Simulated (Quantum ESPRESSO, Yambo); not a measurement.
A series of runs on SiC (F-43m).

```xyz
2
Lattice="0.0000 2.1790 2.1790 2.1790 0.0000 2.1790 2.1790 2.1790 0.0000" Properties=species:S:1:pos:R:3 pbc="T T T"
Si    0.0000    0.0000    0.0000
C     1.0895    1.0895    1.0895
```

The cell and positions come from the Crystallography Open Database and are kept as given unless a step says otherwise.

Binding of the lowest exciton below the direct gap on several meshes. The term is the screened Coulomb energy of one cell of the mesh. Program: Yambo 5.3.0.

| run | mesh cell's Coulomb term (eV) | binding (eV) |
| --- | --- | --- |
| 12×12×12 | 0.1865 | 0.176 |
| 8×8×8 | 0.2742 | 0.251 |
| 6×6×6 | 0.3445 | 0.311 |
| 4×4×4 | 0.4199 | 0.370 |

Fit the values against the mesh cell's Coulomb term by a straight line and predict the withheld run, 10×10×10 (mesh cell's Coulomb term = 0.2229). How good is the prediction?

Least squares: the means are x = 0.3063 and y = 0.277 eV; Σ(x − x̄)(y − ȳ) = 0.02481 and Σ(x − x̄)² = 0.02975, so the slope is 0.8337.

binding: 0.022 +0.8337 x eV, with an r.m.s. residual of 0.001 eV. It predicts 0.208 eV; the run gave 0.207 eV, a miss of −0.001 eV, 1 % of the range of the series. The prediction is good.

The binding follows the mesh's own term while the mesh is too coarse to resolve the exciton, and levels off only beyond that, so no converged binding can be read from this line.

Limits: not at the basis limit; coarse k mesh.

Wall times in the study that this comes from, which may hold more runs than are used here (PBE, SiC, 2 atoms, cutoff 74 Ry), all on 8 MPI ranks of Arm Neoverse V1, shared host:

| program | run | k-mesh | bands | wall time |
| --- | --- | --- | --- | --- |
| Quantum ESPRESSO's pw.x | SCF | 8×8×8 | – | 1.7 s |
| Quantum ESPRESSO's pw.x | states at fixed density | 6×6×6 | 12 | 0.96 s |
| Quantum ESPRESSO's pw.x | states at fixed density | 8×8×8 | 12 | 1.2 s |
| Quantum ESPRESSO's pw.x | states at fixed density | 10×10×10 | 12 | 6.8 s |
| Quantum ESPRESSO's pw.x | states at fixed density | 12×12×12 | 12 | 2.1 s |

Each time is that of one step. Some steps read the files of earlier runs, which need not all be listed here.

[Paths, hosts, dates, memory and timing lines, banners, echoed tables and standing remarks are left out of the program output.]

[Logs are printed without paths, hosts, clocks, repeated set-up lines and the standing remarks that a program may print on its own settings, such as how far it seeks lower states.]

[Runs of the session that timed out or met a known fault of the program may be left out.]

[Hosts, paths, dates, database ids (printed as entryN), source tags and the programs' standing remarks are cut or masked in the printed files.]

[This study's Quantum ESPRESSO runs used version 7.5.]
